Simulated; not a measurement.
**Sharvin conductance of Cr (Im-3m)**

Is Cr (Im-3m) a good ballistic conductor?

Main program and level: unnamed code; plane-wave DFT, PBE, PAW files; ballistic transport by layer matching (Landauer), zero bias.

## 1. The structure

It takes space group Im-3m (No. 229, cubic). Conventional cell: a = 2.884 Å, b = 2.884 Å, c = 2.884 Å, α = 90.00°, β = 90.00°, γ = 90.00°. Cr has 8 Cr at 2.50 Å nearest.

## 2. The bulk crystal

A single point of the primitive cell comes first: the pressure and the density of states show where the cell and the Fermi level stand, and the states by energy give velocity sums over the whole Fermi surface.

input.yaml reads:

```yaml
crystal:
  lattice:
    - [-1.44195, 1.44195, 1.44195]
    - [1.44195, -1.44195, 1.44195]
    - [1.44195, 1.44195, -1.44195]
  atoms:
    - { symbol: Cr, position: [0.0, 0.0, 0.0] }
hamiltonian:
  xc: pbe
scf:
  occupations: { method: fermi_dirac, width: 0.05 }
kpoints:
  mp_grid: { grid: [20, 20, 20] }
output:
  states_by_energy: { minimum_broadening: 0.025 }
  dos: { projected: false, e_range: [-8, 6], de: 0.05 }
  forces: true
  stress: true
```

Command:

```sh
dft run input.yaml --threads 4 --pin off --max-ram 15360MiB --backend cpu --events-out ev --progress --plain --runs-dir out
```

Numbers of over 12 decimals in the logs are rounded to 6 here.

Log:

```text
Engine: dft, aarch64-unknown-linux-gnu
Pseudopotentials: kind: paw
Pseudopotential: Cr, paw, valence charge 14, recommended cutoff 420 eV (normal), Cr.paw
Functional definition: PBE
  parameter kappa = 0.804
  parameter beta = 0.066725
  exchange = pbe_x(kappa = kappa, mu = beta*pi^2/3)
  correlation = pbe_c(beta = beta)
Crystal: 1 atoms, lattice volume = 11.993 Å³
Basis set: ecut = 420 eV, 225 PW (Γ), exchange–correlation on 36×36×36 points (8 copies of the dense FFT grid, shifted against one another)
Bands: 11, of which v1, the nominal top of the filled ones, is band 7 counted from 1 (6 counted from 0)
Symmetry: 48 space group operations
Space group: Im-3m (ITA 229), of the structure as read, at distance tolerance 2.3e-5 Å
k-points: 256 of 8000
Non-local potential: Cr, projectors of the file, l = 0: 3, l = 1: 2, l = 2: 3, l = 3: 1
PAW form: soft (Blöchl's): semilocal exchange-correlation on the pseudo side does not see the compensation charge
PAW one-centre angular grid: Cr, 590 points (default); XC on 64 Gauss nodes
Initial density: superposition of atomic densities (neutral atoms: chi_scale 0, normalization atom), corrected by the library's trained network
Initial wavefunctions: pseudopotential atomic-orbital guess
Functional: x = pbe(κ = 0.804, μ = 0.219515), c = pbe(β = 0.066725)
SCF iter   1: F=—  HF=-3377.726753 eV  |F-HF|=—  |Δ(HF+E_count)|=         —  Δρ=1.67e-3  dr2=2.32e-5  ethr=1.77e-3  ⟨swp⟩=3.9  Hψ=13796  notcnv=0
preconditioner: auto → none  [metal: Δε(μ)=0.029 eV  Ē_g=7.121 eV  σ=0.050 eV  W_gap=0.14  n_scr=0 (ndim 8)  ℏωp=26.3 eV  f_vac=0.000  D(μ)=0.71/eV (n_scr^D=12)]
SCF iter   2: F=—  HF=-3377.727098 eV  |F-HF|=—  |Δ(HF+E_count)|=   3.46e-4  Δρ=8.41e-4  dr2=6.09e-6  ethr=1.66e-7  ⟨swp⟩=2.1  Hψ=6469  notcnv=0
SCF iter   3: F=—  HF=-3377.727232 eV  |F-HF|=—  |Δ(HF+E_count)|=   1.34e-4  Δρ=3.42e-4  dr2=9.85e-6  ethr=4.35e-8  ⟨swp⟩=2.0  Hψ=4670  notcnv=0
iter 4 did not close the SCF: its close was put off for the readings that it lacked (scf_convergence_deferred on its scf_iter line)
SCF iter   4: F=-3377.727230 eV  HF=-3377.727230 eV  |F-HF|=2.99e-8  |Δ(HF+E_count)|=   2.39e-6  Δρ=2.44e-5  dr2=2.58e-8  ethr=4.35e-8  ⟨swp⟩=2.6  Hψ=4504  notcnv=0
iter 5 did not close the SCF: its close was put off for the readings that it lacked (scf_convergence_deferred on its scf_iter line)
SCF iter   5: F=-3377.727230 eV  HF=-3377.727230 eV  |F-HF|=6.94e-9  |Δ(HF+E_count)|=   3.33e-8  Δρ=1.18e-5  dr2=1.12e-8  ethr=1.85e-10  ⟨swp⟩=2.1  Hψ=4585  notcnv=0
SCF iter   6: F=-3377.727230 eV  HF=-3377.727230 eV  |F-HF|=1.73e-11  |Δ(HF+E_count)|=   1.52e-9  Δρ=8.61e-7  dr2=4.15e-11  ethr=8.02e-11  ⟨swp⟩=2.1  Hψ=8668  notcnv=0
SCF 1 converged in 6 iterations: F = -3377.727230 eV  dr2 = 4.15e-11
  greatest PAW one-centre occupation: 1.000 electrons in one spin orbital (limit 2), on the Cr atom at site 0 (counted from 0), in its partial waves of l = 0
NSCF: frozen V_eff on 8 k-points
SCF converged after 6 iterations
Free energy (F): -3377.727230 eV
Harris-Foulkes:  -3377.727230 eV  (|F-HF|=1.73e-11)
Internal energy: -3377.721475 eV  (E = F + TS)
E sigma→0 (E₀):  -3377.724353 eV
Entropy (-TS):   -0.005755 eV (-5.755 meV/atom)
Fermi energy:    18.624098 eV
--- Per-component energies (eV) ---
  E_band       = -155.649469
  E_kinetic    = 342.340243
  E_local      = -1207.071301  (includes V_loc(G=0)·N_el)
  E_nonlocal   = 78.069542
  E_hartree    = 524.023800
  E_xc         = -139.896016
  E_vxc        = -178.472360  (∫ρ·V_xc dr)
  E_paw        = -1194.419104  (= ΣΔE_a)
  E_vpaw       = -238.563316  (= ΣTr[D̂ρ^β])
  E_aug_tail   = 0.000391  (compensation charges beyond the density's cutoff)
  E_ewald      = -1780.769030
  E_smearing   = -0.005755  (= −TS)
  E_closure    = 0.000000  (closes the sum)
  Σ components = -3377.727230   (vs F -3377.727230, Δ=0.00e0)
--- Forces (eV/Å), atoms counted from 1 ---
  atom   1  Cr    -0.00000000     0.00000000    -0.00000000
  max |Σ_I F_I| component: 8.83e-32 eV/Å
--- Stress (GPa, compression-positive) ---
       -8.974835       0.000000      -0.000000
        0.000000      -8.974835      -0.000000
       -0.000000      -0.000000      -8.974835
  P = ⅓ Tr σ = -8.9748 GPa (-89.748 kbar)
--- Band table (eV; the first three rows and the last of 256) ---
  k-point 0: bands = [... 3 lower, -24.1121, 10.8469, 17.7454, 17.7454, 17.7454, 19.7154, 19.7154, 40.5955]
  k-point 1: bands = [... 3 lower, -24.1122, 10.9534, 17.7048, 17.7393, 17.8168, 19.6693, 19.7183, 40.2935]
  k-point 2: bands = [... 3 lower, -24.1125, 11.2662, 17.5885, 17.7112, 18.0270, 19.5554, 19.7280, 39.4586]
  k-point 255: bands = [... 3 lower, -24.6778, 14.5051, 14.5051, 20.9492, 20.9492, 20.9492, 28.8454, 28.8454]
```

The job ended after 44 s (4 threads of Arm Neoverse V1, shared host; peak memory 0.92 GiB).

This run has no spin polarisation, although Cr can carry a moment.

This step gave:

```yaml
free_energy: -3377.7272 eV
energy_at_zero_smearing: -3377.7244 eV
fermi_energy: 18.62 eV
pressure: -8.975 GPa
```

The density of states has structure finer than the step of the table below, so its rows give means over 0.25 eV, whole bins alone (the curve runs from -8 to 1.45 eV). Peaks (eV: height): -3.350: 1.92, -2.300: 3.15, -1.350: 2.71.

Cut short of the highest computed levels, where the bands run out. Density of states against energy, zero at the Fermi level; means over each step:

```csv
energy (eV),density of states (states/eV a cell)
-7.75,0.00718
-7.50,0.0320
-7.25,0.0474
-7.00,0.0607
-6.75,0.0732
-6.50,0.0852
-6.25,0.0982
-6.00,0.112
-5.75,0.128
-5.50,0.146
-5.25,0.168
-5.00,0.198
-4.75,0.240
-4.50,0.319
-4.25,0.648
-4.00,0.916
-3.75,1.09
-3.50,1.38
-3.25,1.52
-3.00,0.978
-2.75,0.646
-2.50,1.05
-2.25,2.55
-2.00,1.84
-1.75,1.78
-1.50,1.95
-1.25,2.31
-1.00,1.51
-0.75,0.669
-0.50,0.545
-0.25,0.573
0.00,0.693
0.25,1.08
0.50,1.64
0.75,2.17
1.00,2.59
1.25,2.70
```

The pressure of -9.0 GPa shows that this functional would shrink the cell, by an amount that the stiffness sets; the lattice is kept as given.

## 3. Current along the normal of (100)

The cell is set up so that its first two vectors span the (100) plane. A perfect crystal passes every channel, so the count of right-moving states at the Fermi level is the result. The mesh across the current, 28×28, is finer than the density's, because channels open and close sharply across the zone. Energies from -0.27 to 0.27 eV in steps of 0.036 eV cover the slope of the Fermi function at 300 K, so the program can form a conductance.

System of this step: Cr. The structure is cubic, space group Im-3m (No. 229). The conventional cell has a = 2.884 Å, b = 2.884 Å, c = 2.884 Å, α = 90.00°, β = 90.00°, γ = 90.00°. Cr has 8 Cr at 2.50 Å nearest. built on the (1 0 0) plane.

input.yaml reads:

```yaml
crystal:
  lattice:
    - [2.8839, 0.0, 0.0]
    - [0.0, 2.8839, 0.0]
    - [0.0, 0.0, 2.8839]
  atoms:
    - { symbol: Cr, position: [0.0, 0.0, 0.0] }
    - { symbol: Cr, position: [0.5, 0.5, 0.5] }
hamiltonian:
  xc: pbe
scf:
  occupations: { method: fermi_dirac, width: 0.05 }
kpoints:
  mp_grid: { grid: [14, 14, 14] }
output:
  transmission:
    leads: [[0, 0]]
    kmesh: [28, 28]
    e_range: [-0.27, 0.27]
    de: 0.036
```

Log:

```text
[...]
Crystal: 2 atoms, lattice volume = 23.985 Å³
Basis set: ecut = 420 eV, 461 PW (Γ)
Bands: 18, of which v1, the nominal top of the filled ones, is band 14 counted from 1 (13 counted from 0)
Symmetry: 96 space group operations
[...]
k-points: 120 of 2744
[...]
SCF iter   1: F=—  HF=-6755.452554 eV  |F-HF|=—  |Δ(HF+E_count)|=         —  Δρ=1.66e-3  dr2=4.29e-5  ethr=1.77e-3  ⟨swp⟩=3.4  Hψ=7634  notcnv=0
[...]
SCF iter   6: F=-6755.453728 eV  HF=-6755.453728 eV  |F-HF|=1.07e-10  |Δ(HF+E_count)|=   1.43e-9  Δρ=1.81e-6  dr2=4.98e-10  ethr=2.29e-11  ⟨swp⟩=1.0  Hψ=5049  notcnv=0
SCF 1 converged in 6 iterations: F = -6755.453728 eV  dr2 = 4.98e-10
[...]
transmission: 48 of 480 steps passed
transmission: 96 of 480 steps passed
[...]
transmission: 480 of 480 steps passed
SCF converged after 6 iterations
Free energy (F): -6755.453728 eV
[...]
Internal energy: -6755.441897 eV  (E = F + TS)
E sigma→0 (E₀):  -6755.447813 eV
Entropy (-TS):   -0.011831 eV (-5.915 meV/atom)
Fermi energy:    18.643480 eV
[...]
--- Band table (eV; the first three rows and the last of 120) ---
  k-point 0: bands = [... 10 lower, 14.5060, 17.7469, 17.7469, 17.7469, 19.7170, 19.7170, 20.9510, 20.9510]
  k-point 1: bands = [... 10 lower, 14.5657, 17.7419, 17.7419, 17.7834, 19.6422, 19.7456, 20.8102, 20.8102]
  k-point 2: bands = [... 10 lower, 14.7309, 17.7323, 17.7323, 17.8916, 19.4227, 19.8282, 20.4409, 20.4409]
  k-point 119: bands = [... 10 lower, 16.3613, 16.3613, 16.3613, 16.3613, 20.0948, 20.0948, 20.0948, 20.0948]
--- Transmission ---
  basis      : 69 plane waves across, 4 finite elements along
  points     : 120, standing for a mesh of 28 x 28
  filling    : by the input's occupations and mesh, since the crystals that have channels conduct as metals do. If one of these is a semiconductor, that mesh has misplaced its level
  energies   : 16 from -0.270000 to 0.270000 eV about the Fermi level, 0.036000 eV apart; the leads are filled to 0.000000 eV, and channels, transmission and decay are at 0.018000 eV
  crystal 0  : Cr2, at the sites [0, 0], period 2.8839 Å: whole cells are its period
    offset         : up to 0.0000 Å between an atom of the period and one for which it stands
    filled         : 18.1 meV over the level at which it is neutral
    channels       : 1.323980e0 a spin
    conductance    : 1.2596e15 S/m² at 300 K; may be off by some 0.0 % by where its bands' edges are placed, 4.5 % from the k-mesh, 0.5 % from the distance to neutral
    slowest decay  : 0.0193 /Å at (0.2500, 0.1786)
```

Elapsed: 38 s, on 4 threads; peak memory 0.33 GiB; 2.1 min of CPU time.

This step gave:

- free energy: -6755.4537 eV
- energy at zero smearing: -6755.4478 eV
- Fermi energy: 18.64 eV
- cell area: 8.317 Å²
- ballistic conductance of the lead: 1.26e15 S/m²
- estimated errors of the lead's conductance: 0, 4.5, 0.5 % (band edges, k-mesh, distance from neutral)
- lead conductance per cell: 1.352 G₀

Per spin. Open channels, zone mean, lead against energy, zero at the Fermi level:

```csv
energy (eV),"open channels, zone mean, lead"
-0.270,1.22
-0.234,1.23
-0.198,1.23
-0.162,1.28
-0.126,1.31
-0.090,1.29
-0.054,1.33
-0.018,1.36
0.018,1.32
0.054,1.39
0.090,1.40
0.126,1.47
0.162,1.50
0.198,1.56
0.234,1.64
0.270,1.78
```

Open channels over k1 and k2. At -0.0180 eV from the Fermi level (the log's summary may quote the solved energy on the other side of it).

Values, 12 rows by 16 columns, each cell a mean:
```
1.78 1.33 0.24 0.00 0.00 0.00 2.31 3.82 4.00 3.51 0.90 0.00 0.00 0.00 0.69 1.67
0.12 0.20 0.00 0.00 0.00 0.00 0.82 2.37 3.10 1.67 0.29 0.00 0.00 0.00 0.04 0.29
0.00 0.00 0.00 0.00 0.00 0.49 1.35 2.08 2.39 1.86 0.96 0.18 0.00 0.00 0.00 0.00
0.00 0.00 0.00 0.08 0.82 1.63 2.00 2.00 2.00 2.00 1.94 1.33 0.39 0.02 0.00 0.00
2.86 2.00 0.92 1.16 1.84 2.00 3.02 3.43 3.43 3.43 2.41 2.00 1.53 1.04 1.04 2.67
4.00 3.88 2.82 2.61 2.00 2.00 3.43 4.00 4.00 4.00 2.57 2.00 2.18 2.67 3.31 4.00
4.00 3.43 2.04 2.04 2.00 2.00 3.43 4.00 4.00 4.00 2.57 2.00 1.94 2.10 2.39 3.94
1.14 0.73 0.29 0.53 1.47 1.96 2.41 2.57 2.57 2.57 2.16 1.84 1.04 0.35 0.37 1.02
0.00 0.00 0.00 0.00 0.33 1.18 1.88 2.00 2.00 2.00 1.63 0.82 0.08 0.00 0.00 0.00
0.00 0.00 0.00 0.00 0.00 0.12 0.98 2.24 2.76 1.78 0.53 0.00 0.00 0.00 0.00 0.00
0.76 0.63 0.08 0.00 0.00 0.00 1.20 2.88 3.59 2.16 0.45 0.00 0.00 0.00 0.27 0.88
2.00 1.51 0.16 0.00 0.00 0.00 2.78 4.00 4.00 3.96 1.10 0.00 0.00 0.00 0.59 1.94
```
Columns: k1 (b1) from -0.5 to 0.464; rows upwards: k2 (b2) from -0.5 to 0.464.

K parallel (0, 0); listed up to 1.5 Å⁻¹. The Im kz of the slowest decaying states by energy, zero at the Fermi level:

```csv
energy (eV),decay 1 (Å⁻¹),decay 2 (Å⁻¹),decay 3 (Å⁻¹)
-0.270,0.53,0.814,0.898
-0.234,0.531,0.825,0.888
-0.198,0.532,0.836,0.879
-0.162,0.533,0.846,0.869
-0.126,0.534,0.855,0.859
-0.090,0.535,0.849,0.864
-0.054,0.536,0.839,0.873
-0.018,0.537,0.828,0.881
0.018,0.537,0.817,0.889
0.054,0.538,0.806,0.897
0.090,0.539,0.794,0.904
0.126,0.540,0.783,0.911
0.162,0.541,0.771,0.918
0.198,0.541,0.758,0.924
0.234,0.542,0.745,0.931
0.270,0.543,0.732,0.937
```

The program's largest error estimate for it is 4.5 %, from the k-mesh.

By hand: G/A = G0 N/A = 7.748×10⁻⁵ S × 1.352 / 8.317×10⁻²⁰ m² = 1.26×10¹⁵ S/m², with N the thermal mean of the channels per spin.

## 4. Current along the normal of (110)

The cell is set up so that its first two vectors span the (110) plane. A perfect crystal passes every channel, so the count of right-moving states at the Fermi level is the result.

This run holds the same structure in another cell (a 2.884 → 2.498 Å, b 2.884 → 2.498 Å, c 2.884 → 4.078 Å, γ 90.0 → 109.5°).

input.yaml reads:

```yaml
crystal:
  lattice:
    - [2.497530662, 0.0, 0.0]
    - [-0.8325102207, 2.3546944897, 0.0]
    - [0.0, 0.0, 4.0784504925]
  atoms:
    - { symbol: Cr, position: [0.0, 0.0, 0.0] }
    - { symbol: Cr, position: [0.5, 0.5, 0.5] }
hamiltonian:
  xc: pbe
scf:
  occupations: { method: fermi_dirac, width: 0.05 }
kpoints:
  mp_grid: { grid: [17, 17, 10] }
output:
  transmission:
    leads: [[0, 0]]
    kmesh: [34, 34]
    e_range: [-0.27, 0.27]
    de: 0.036
```

Log:

```text
[...]
Crystal: 2 atoms, lattice volume = 23.985 Å³
Basis set: ecut = 420 eV, 459 PW (Γ)
Bands: 18, of which v1, the nominal top of the filled ones, is band 14 counted from 1 (13 counted from 0)
Symmetry: 16 space group operations
[...]
k-points: 486 of 2890
[...]
SCF iter   1: F=—  HF=-6755.453810 eV  |F-HF|=—  |Δ(HF+E_count)|=         —  Δρ=1.73e-3  dr2=5.59e-5  ethr=1.77e-3  ⟨swp⟩=3.6  Hψ=31263  notcnv=0
[...]
SCF iter   6: F=-6755.454906 eV  HF=-6755.454906 eV  |F-HF|=2.76e-10  |Δ(HF+E_count)|=   4.65e-9  Δρ=1.26e-6  dr2=2.11e-10  ethr=4.59e-11  ⟨swp⟩=1.0  Hψ=27253  notcnv=0
SCF 1 converged in 6 iterations: F = -6755.454906 eV  dr2 = 2.11e-10
[...]
transmission: 186 of 1842 steps passed
transmission: 372 of 1842 steps passed
[...]
transmission: 1842 of 1842 steps passed
SCF converged after 6 iterations
Free energy (F): -6755.454906 eV
[...]
Internal energy: -6755.444129 eV  (E = F + TS)
E sigma→0 (E₀):  -6755.449518 eV
Entropy (-TS):   -0.010778 eV (-5.389 meV/atom)
Fermi energy:    18.631387 eV
[...]
--- Band table (eV; the first three rows and the last of 486) ---
  k-point 0: bands = [... 10 lower, 16.2704, 17.7455, 17.7465, 17.7468, 19.6039, 19.7060, 19.7159, 19.7165]
  k-point 1: bands = [... 10 lower, 16.3027, 17.7049, 17.7403, 17.8181, 19.2622, 19.6698, 19.7194, 19.7364]
  k-point 2: bands = [... 10 lower, 16.3975, 17.5886, 17.7123, 18.0283, 18.5827, 19.5558, 19.6846, 19.7292]
  k-point 485: bands = [... 10 lower, 15.9277, 15.9277, 18.1509, 18.1509, 18.9731, 18.9731, 21.0892, 21.0892]
--- Transmission ---
  basis      : 51 plane waves across, 6 finite elements along
  points     : 307, standing for a mesh of 34 x 34
[...]
crystal 0  : Cr2, at the sites [0, 0], period 4.0785 Å: whole cells are its period
[...]
filled         : 10.5 meV over the level at which it is neutral
    channels       : 8.442907e-1 a spin
[...]
slowest decay  : 0.0334 /Å at (0.2647, 0.0882)
```

Run time: 64 s. Hardware: 4 threads; peak memory 0.45 GiB.

This step gave:

```yaml
free_energy: -6755.4549 eV
energy_at_zero_smearing: -6755.4495 eV
fermi_energy: 18.63 eV
cell_area: 5.881 Å²
ballistic_conductance_of_the_lead: 1.12e15 S/m²
estimated_errors_of_the_lead_s_conductance: 0, 6.6, 0.7 % (band edges, k-mesh, distance from neutral)
lead_conductance_per_cell: 0.8512 G₀
```

Per spin. Table of open channels, zone mean, lead by energy, zero at the Fermi level:

```csv
energy (eV),"open channels, zone mean, lead"
-0.270,0.770
-0.234,0.784
-0.198,0.811
-0.162,0.853
-0.126,0.860
-0.090,0.863
-0.054,0.832
-0.018,0.817
0.018,0.844
0.054,0.913
0.090,0.929
0.126,0.955
0.162,0.998
0.198,1.02
0.234,1.04
0.270,1.21
```

Open channels over k1 and k2. At -0.0180 eV from the Fermi level (the log's summary may quote the solved energy on the other side of it).

Values, 12 rows by 16 columns, each cell a mean:
```
2.00 1.88 1.00 0.76 0.00 0.00 0.00 1.00 2.00 1.76 0.00 0.00 0.29 1.00 1.15 1.82
1.06 1.05 1.08 1.40 0.64 0.08 0.00 0.00 0.12 0.13 0.46 0.34 0.35 1.00 1.00 1.03
0.47 0.47 1.16 2.36 2.00 1.56 0.29 0.00 0.00 0.12 1.00 1.00 0.94 0.65 0.47 0.47
0.00 0.00 0.19 1.61 2.00 2.39 1.65 0.47 0.47 0.57 1.43 1.14 1.00 0.81 0.06 0.00
0.11 0.00 0.00 0.11 1.01 2.00 1.36 1.22 1.39 1.02 1.21 0.88 0.59 0.46 0.37 0.82
1.97 0.91 0.00 0.00 0.00 0.82 1.29 1.98 2.00 1.74 1.00 0.29 0.00 0.00 0.82 2.00
1.72 1.76 0.00 0.00 0.00 0.82 1.15 1.82 1.98 1.46 1.00 0.29 0.00 0.00 0.00 1.00
0.06 0.10 0.44 0.94 0.94 1.64 1.18 1.03 1.06 1.14 2.63 2.18 1.13 0.08 0.00 0.00
0.00 0.00 0.20 0.95 1.00 1.10 0.71 0.12 0.12 0.31 1.99 2.03 2.00 1.31 0.04 0.00
0.82 0.82 0.82 0.84 0.80 0.98 0.53 0.00 0.00 0.00 0.35 1.56 2.12 2.09 0.87 0.82
1.39 1.02 1.00 0.76 0.00 0.19 0.37 0.82 0.44 0.00 0.00 0.00 0.52 1.00 1.17 1.41
2.00 1.74 1.00 0.76 0.00 0.00 0.53 1.96 1.97 0.58 0.00 0.00 0.29 1.00 1.41 2.00
```
Columns: k1 (b1) from -0.5 to 0.471; rows upwards: k2 (b2) from -0.5 to 0.471.

K parallel (0, 0); listed up to 1.5 Å⁻¹. The Im kz of the slowest decaying states by energy, zero at the Fermi level:

```csv
energy (eV),decay 1 (Å⁻¹),decay 2 (Å⁻¹),decay 3 (Å⁻¹)
-0.270,0.489,0.552,1.24
-0.234,0.488,0.565,1.24
-0.198,0.487,0.578,1.23
-0.162,0.485,0.591,1.22
-0.126,0.483,0.603,1.21
-0.090,0.480,0.615,1.20
-0.054,0.476,0.626,1.19
-0.018,0.472,0.637,1.19
0.018,0.468,0.648,1.18
0.054,0.463,0.658,1.17
0.090,0.457,0.668,1.16
0.126,0.451,0.678,1.15
0.162,0.443,0.687,1.14
0.198,0.436,0.696,1.13
0.234,0.427,0.705,1.12
0.270,0.418,0.714,1.11
```

The ballistic conductance of the lead is 1.1e15 S/m², 11 % under the 1.3e15 S/m² of the last finished run, no more than the error estimates, leads' steps apart, of 4.5 and 6.6 % together.

[end of part 1 of 3]

[Logs are printed without paths, hosts, clocks, repeated set-up lines and the standing remarks that a program may print on its own settings, such as how far it seeks lower states.]

[Hosts, paths, dates, database ids (printed as entryN), source tags and the programs' standing remarks are cut or masked in the printed files.]
